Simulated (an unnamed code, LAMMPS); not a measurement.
# How settings change the result for glassy 22SiO2-48B2O3-15CaO-15K2O (mol %) (103 atoms)

One fixed geometry of glassy 22SiO2-48B2O3-15CaO-15K2O (mol %) (103 atoms) is solved on a ladder of settings. A setting counts as converged where the r.m.s. difference of forces stays under 1 % of the r.m.s. force.

Method: Kohn-Sham DFT, PBE, PAW (set soft_2), plane waves, in the unnamed code.

Most raw output is cut from this account.

## 1. The structure

The cell holds 103 atoms: 6 Si, 26 B, 4 Ca, 8 K and 59 O. Cell: a = 11.110 Å, b = 11.110 Å, c = 11.110 Å, α = 90.0°, β = 90.0°, γ = 90.0°. 103 atoms (6 Si, 26 B, 4 Ca, 8 K, 59 O) placed at random at 2.25 g/cm³, melted at 3000 K for 20 ps at fixed volume with the Buckingham and Coulomb pair potential of Guillot and Sator (Geochim. Cosmochim. Acta 71, 1249 (2007)) with the boron terms of Wang et al. (J. Non-Cryst. Solids 498, 294 (2018)). Quenched from 3000 K to 300 K at 20 K/ps and fixed volume, held 10 ps at zero pressure.

Before any run, some limits are plain. The quench rate of 20 K/ps far exceeds what a furnace or splat quench reaches, so expect more defects and frozen-in strain than in a real sample. The starting topology of bonds comes from the classical model, and needn't be the one that DFT or experiment would give. Only the Γ point is sampled in the main run, in a cell whose shortest periodic width is 11 Å.

## 2. How the cell was made

A classical potential supplies the starting structure, since it reaches far longer times than DFT.

This step: classical MD, Buckingham and Coulomb pair potential of Guillot and Sator (Geochim. Cosmochim. Acta 71, 1249 (2007)) with the boron terms of Wang et al. (J. Non-Cryst. Solids 498, 294 (2018)) (LAMMPS 22 Jul 2025 - Update 4).

in.lmp

```
# melt-quench of Si6B26Ca4K8O59
units metal
atom_style charge
boundary p p p
region box block 0 11.1203 0 11.1203 0 11.1203
create_box 5 box
mass 1 28.0850   # Si
mass 2 10.8100   # B
mass 3 40.0780   # Ca
mass 4 39.0983   # K
mass 5 15.9990   # O
create_atoms 1 random 6 38783 NULL overlap 1.5 maxtry 2000
create_atoms 2 random 26 38790 NULL overlap 1.5 maxtry 2000
create_atoms 3 random 4 38797 NULL overlap 1.5 maxtry 2000
create_atoms 4 random 8 38804 NULL overlap 1.5 maxtry 2000
create_atoms 5 random 59 38811 NULL overlap 1.5 maxtry 2000
pair_style buck/coul/long 9.0
pair_coeff * * 0.0 1.0 0.0
pair_coeff 1 5 50306.10 0.161 46.2978   # Si-O
pair_coeff 2 5 206941.81 0.124 35.0018   # B-O
pair_coeff 3 5 155667.70 0.178 42.2597   # Ca-O
pair_coeff 4 5 2284.77 0.29 0   # K-O
pair_coeff 5 5 9022.79 0.265 85.0921   # O-O
pair_coeff 2 2 484.40 0.35 0.0   # B-B
pair_coeff 1 2 337.70 0.29 0.0   # Si-B
set type 1 charge 1.89
set type 2 charge 1.4175
set type 3 charge 0.945
set type 4 charge 0.4725
set type 5 charge -0.945
kspace_style pppm 1.0e-4
neigh_modify delay 0 every 1 check yes
thermo_style custom step time temp pe press density
thermo_modify norm yes
# [... 17 lines left out ...]
fix md all nvt temp 3000 300 0.1
run 135000 post no
unfix md
thermo 3333
fix md all npt temp 300 300 0.1 iso 0 0 1
run 10000 post no
unfix md
write_dump all custom glass.dump id type xs ys zs modify sort id
```

Started as:

```bash
$ lmp -in in.lmp -log none -nocite
```

## 3. Plane-wave single point

This run is the reference for what follows, at a cutoff of 420 eV.

input.yaml

```yaml
crystal:
  lattice:
    - [11.10995, 0.0, 0.0]
    - [0.0, 11.10995, 0.0]
    - [0.0, 0.0, 11.10995]
  atoms:
    - { symbol: Si, position: [0.48124, 0.72138, 0.19784] }
    - { symbol: Si, position: [0.25233, 0.80252, 0.75151] }
    - { symbol: Si, position: [0.67027, 0.63704, 0.88742] }
    - { symbol: Si, position: [0.85785, 0.16166, 0.28175] }
    - { symbol: Si, position: [0.15205, 0.00199, 0.45143] }
    - { symbol: Si, position: [0.60026, 0.39135, 0.73522] }
    - { symbol: B, position: [0.15286, 0.82033, 0.25438] }
    - { symbol: B, position: [0.90765, 0.8097, 0.29395] }
    - { symbol: B, position: [0.43698, 0.76121, 0.45481] }
    - { symbol: B, position: [0.90061, 0.10529, 0.87845] }
    - { symbol: B, position: [0.62517, 0.88713, 0.83712] }
    - { symbol: B, position: [0.80307, 0.9382, 0.67639] }
    - { symbol: B, position: [0.11007, 0.18558, 0.2496] }
    - { symbol: B, position: [0.86169, 0.14027, 0.55443] }
    - { symbol: B, position: [0.40233, 0.38036, 0.04771] }
    - { symbol: B, position: [0.68583, 0.30241, 0.14796] }
    - { symbol: B, position: [0.43669, 0.00996, 0.91627] }
    - { symbol: B, position: [0.34836, 0.79265, 0.97644] }
    - { symbol: B, position: [0.12884, 0.65577, 0.56631] }
    - { symbol: B, position: [0.22486, 0.5964, 0.33652] }
    - { symbol: B, position: [0.96305, 0.84759, 0.52864] }
    - { symbol: B, position: [0.86666, 0.31064, 0.73063] }
    - { symbol: B, position: [0.30015, 0.35834, 0.26984] }
    - { symbol: B, position: [0.9318, 0.70135, 0.87258] }
    - { symbol: B, position: [0.80457, 0.01, 0.07787] }
    - { symbol: B, position: [0.0472, 0.91503, 0.87985] }
    - { symbol: B, position: [0.37599, 0.95753, 0.6024] }
    - { symbol: B, position: [0.59157, 0.52555, 0.10077] }
    - { symbol: B, position: [0.008, 0.52582, 0.73164] }
    - { symbol: B, position: [0.15901, 0.98579, 0.09045] }
    - { symbol: B, position: [0.38958, 0.25587, 0.8406] }
    - { symbol: B, position: [0.71152, 0.81478, 0.15281] }
    - { symbol: Ca, position: [0.21471, 0.07758, 0.76665] }
    - { symbol: Ca, position: [0.47895, 0.48687, 0.40707] }
    - { symbol: Ca, position: [0.67662, 0.17158, 0.85888] }
    - { symbol: Ca, position: [0.4163, 0.23455, 0.56313] }
    - { symbol: K, position: [0.35406, 0.52822, 0.7045] }
    - { symbol: K, position: [0.09197, 0.30206, 0.00088] }
    - { symbol: K, position: [0.12298, 0.32618, 0.52225] }
    - { symbol: K, position: [0.93694, 0.47892, 0.31691] }
    - { symbol: K, position: [0.14849, 0.52609, 0.04489] }
    - { symbol: K, position: [0.65007, 0.95804, 0.42296] }
    - { symbol: K, position: [0.74532, 0.62919, 0.55032] }
    - { symbol: K, position: [0.39905, 0.04629, 0.26584] }
    - { symbol: O, position: [0.64739, 0.6097, 0.02819] }
    - { symbol: O, position: [0.2134, 0.71281, 0.64125] }
    - { symbol: O, position: [0.55457, 0.40114, 0.59654] }
    - { symbol: O, position: [0.36372, 0.92095, 0.96374] }
    - { symbol: O, position: [0.54039, 0.58501, 0.21285] }
    - { symbol: O, position: [0.89162, 0.25567, 0.61086] }
    - { symbol: O, position: [0.89447, 0.21985, 0.82774] }
    - { symbol: O, position: [0.8459, 0.0834, 0.98788] }
    - { symbol: O, position: [0.87491, 0.85101, 0.62522] }
    - { symbol: O, position: [0.02201, 0.82367, 0.24109] }
    - { symbol: O, position: [0.26063, 0.02353, 0.55734] }
    - { symbol: O, position: [0.19402, 0.61594, 0.456] }
    - { symbol: O, position: [0.49067, 0.46784, 0.03677] }
    - { symbol: O, position: [0.19364, 0.69225, 0.26078] }
    - { symbol: O, position: [0.74429, 0.25158, 0.25061] }
    - { symbol: O, position: [0.3571, 0.31065, 0.37849] }
    - { symbol: O, position: [0.40519, 0.73365, 0.07128] }
    - { symbol: O, position: [0.80963, 0.05378, 0.62809] }
    - { symbol: O, position: [0.00416, 0.61605, 0.81966] }
    - { symbol: O, position: [0.96522, 0.01502, 0.82728] }
    - { symbol: O, position: [0.34579, 0.90477, 0.7191] }
    - { symbol: O, position: [0.13323, 0.88096, 0.7827] }
    - { symbol: O, position: [0.39498, 0.126, 0.88546] }
    - { symbol: O, position: [0.51288, 0.29212, 0.79661] }
    - { symbol: O, position: [0.40191, 0.86355, 0.51852] }
    - { symbol: O, position: [0.30826, 0.264, 0.74042] }
    - { symbol: O, position: [0.89658, 0.84574, 0.4135] }
    - { symbol: O, position: [0.86476, 0.13702, 0.4292] }
    - { symbol: O, position: [0.35515, 0.3331, 0.93886] }
    - { symbol: O, position: [0.1879, 0.88793, 0.36452] }
    - { symbol: O, position: [0.59254, 0.81038, 0.18651] }
    - { symbol: O, position: [0.03529, 0.95793, 0.52612] }
    - { symbol: O, position: [0.1836, 0.29171, 0.2535] }
    - { symbol: O, position: [0.4801, 0.03948, 0.60294] }
    [... 19 atom lines left out ...]
    - { symbol: O, position: [0.80858, 0.67324, 0.87053] }
    - { symbol: O, position: [0.59971, 0.76092, 0.85642] }
    - { symbol: O, position: [0.03082, 0.7368, 0.53268] }
    - { symbol: O, position: [0.11644, 0.97493, 0.97346] }
    - { symbol: O, position: [0.29659, 0.73857, 0.87422] }
    - { symbol: O, position: [0.72927, 0.92074, 0.77598] }
kpoints:
  mp_grid: { grid: [1, 1, 1] }
hamiltonian:
  xc: pbe
scf:
  occupations: { method: gaussian, width: 0.05 }
output:
  forces: true
  stress: true
  populations: true
  dos:
    method: { smearing: { sigma: 0.08 } }
    de: 0.1
    projected: { site_lists: { B: [B], Ca: [Ca], K: [K], O: [O], Si: [Si] } }
  eigenvalues: true
  write_density: true
  write_potential: true
  volumetric_format: npy
```

Started as:

```bash
$ dft run input.yaml --threads 4 --pin off --max-ram 8192MiB --backend cpu --events-out ev --progress --plain --runs-dir out
```

It took 24 s on 4 threads of Arm Neoverse V2, shared host; peak memory 1.8 GiB.

The run gave:

```yaml
free_energy: -61009.0443 eV
free_energy_per_atom: -592.3208 eV/atom
scf_cycles: 11
pressure: -3.693 GPa
r_m_s_force_component: 1.168 eV/Å
longest_force: 4.182 eV/Å
fermi_energy: 5.396 eV
spacing_of_highest_filled_and_lowest_empty_level: 1.97 eV
spilling_of_the_projection: 0.009781
```

The r.m.s. force component of 1.2 eV/Å and the pressure of -3.7 GPa set the scale for the differences below.

## 4. Accuracy high

The program's preset is set to high. The cutoff stays at 420 eV, so this doesn't test the plane-wave basis.

Edit input.yaml of step 3 so:

```diff
@@ -16,3 +16,3 @@
   stress: true
-  populations: true
+  populations: intrinsic
   dos:
@@ -22,4 +22,2 @@
   eigenvalues: true
-  write_density: true
-  write_potential: true
-  volumetric_format: npy
+accuracy: high
```

It took 26 s on 4 threads; peak memory 2 GiB.

Forces differ from the reference by 0.003 meV/Å r.m.s., 3.0e-4 % of their size.

## 5. Dispersion D4

Semilocal functionals miss long-range dispersion, so a term for it is added. Such a term doesn't depend on the density, so the levels stay.

This step: Kohn-Sham DFT, PBE+D4, PAW (set soft_2), plane waves (unnamed code).

Edit input.yaml of step 4 so:

```diff
@@ -11,2 +11,3 @@
   xc: pbe
+  dispersion: d4
 scf:
@@ -18,3 +19,3 @@
   dos:
-    method: { smearing: { sigma: 0.08 } }
+    method: { smearing: { sigma: 0.15 } }
     de: 0.1
@@ -22,2 +23 @@
   eigenvalues: true
-accuracy: high
```

It took 23 s on 4 threads; peak memory 1.8 GiB; 88 s of CPU time.

The program notes that the dispersion model switches parameters near this geometry.

Forces differ from the reference by 15 meV/Å r.m.s., 1.3 % of their size; the pressure by -1.4 GPa. The program warns that the dispersion model switches parameters near this geometry, so part of the change in forces and pressure may be an artefact.

## 6. K-mesh 2×2×2

A denser mesh tests the sampling of the Brillouin zone.

This step: Kohn-Sham DFT, PBE, PAW (set soft_2), plane waves (unnamed code).

input.yaml, the sections that differ from step 5:

```yaml
kpoints:
  mp_grid: { grid: [2, 2, 2] }
hamiltonian:
  xc: pbe
output:
  forces: true
  stress: true
  populations: true
  dos:
    method: { smearing: { sigma: 0.08 } }
    de: 0.1
    projected: { site_lists: { B: [B], Ca: [Ca], K: [K], O: [O], Si: [Si] } }
  eigenvalues: true
# crystal, scf: as in step 5
```

Wall time 3.5 min (4 threads); peak memory 6.1 GiB.

The program notes that it cut back its work space to fit the memory limit.

Forces differ from the reference by 2.8 meV/Å r.m.s., 0.24 % of their size, well within a tolerance of 1 %; the energy by -0.29 meV/atom. It took 3.5 min and 11 cycles; the reference's time can't be set against it, since the two runs asked for unlike analyses.

## 7. Support functions medium

With localised support functions most steps grow linearly with size, though the diagonalisation grows faster unless the density matrix is cut; this run measures error and cost at this size. Besides, the program derives a nominal cutoff of 464 eV for this run, against the reference's 420.

This step: Kohn-Sham DFT, PBE, PAW (set soft_2), localised support functions (medium) (unnamed code).

Edit input.yaml of step 6 so:

```diff
@@ -8,3 +8,3 @@
 kpoints:
-  mp_grid: { grid: [2, 2, 2] }
+  mp_grid: { grid: [1, 1, 1] }
 hamiltonian:
@@ -13,2 +13,4 @@
   occupations: { method: gaussian, width: 0.05 }
+  eigensolver: { kind: { support_functions: { accuracy: medium } } }
+  max_iter: 150
 output:
```

The job ended after 3.4 min (4 threads; peak memory 4.3 GiB).

The program notes that the band table was not solved further than the SCF left it and it switched symmetry off.

Keys that differ from the reference: support_functions.accuracy = "medium" and scf.max_iter = 150.

Forces differ from the reference by 1.3 meV/Å r.m.s., 0.11 % of their size, well within a tolerance of 1 %; the energy by -4.8 meV/atom. It took 3.4 min and 15 cycles; the reference's time can't be set against it, since the two runs asked for unlike analyses.

## 8. Functional revPBE

This functional strengthens the gradient correction of exchange, which tends to weaken binding against PBE.

This step: Kohn-Sham DFT, revPBE, PAW (set soft_2), plane waves (unnamed code).

input.yaml, the sections that differ from step 7:

```yaml
hamiltonian:
  xc: revpbe
scf:
  occupations: { method: gaussian, width: 0.05 }
output:
  forces: true
  stress: true
  populations: intrinsic
  dos:
    method: { smearing: { sigma: 0.1 } }
    de: 0.1
    projected: { site_lists: { B: [B], Ca: [Ca], K: [K], O: [O], Si: [Si] } }
  eigenvalues: true
# crystal, kpoints: as in step 7
```

Run time: 20 s. Hardware: 4 threads; peak memory 1.8 GiB.

Forces differ from the reference by 47 meV/Å r.m.s., 4.0 % of their size; the pressure by +2.3 GPa and the gap by +0.19 eV.

## 9. Functional RPBE

This step: Kohn-Sham DFT, RPBE, PAW (set soft_2), plane waves (unnamed code).

Edit input.yaml of step 8 so:

```diff
@@ -10,3 +10,3 @@
 hamiltonian:
-  xc: revpbe
+  xc: rpbe
 scf:
@@ -16,3 +16,3 @@
   stress: true
-  populations: intrinsic
+  populations: true
   dos:
```

Elapsed: 20 s, on 4 threads; peak memory 1.8 GiB; 77 s of CPU time.

Forces differ from the reference by 63 meV/Å r.m.s., 5.4 % of their size; the pressure by +2.9 GPa and the gap by +0.041 eV.

[end of part 1 of 2]

[Logs are printed without paths, hosts, clocks, repeated set-up lines and the standing remarks that a program may print on its own settings, such as how far it seeks lower states.]

[Hosts, paths, dates, database ids (printed as entryN), source tags and the programs' standing remarks are cut or masked in the printed files.]
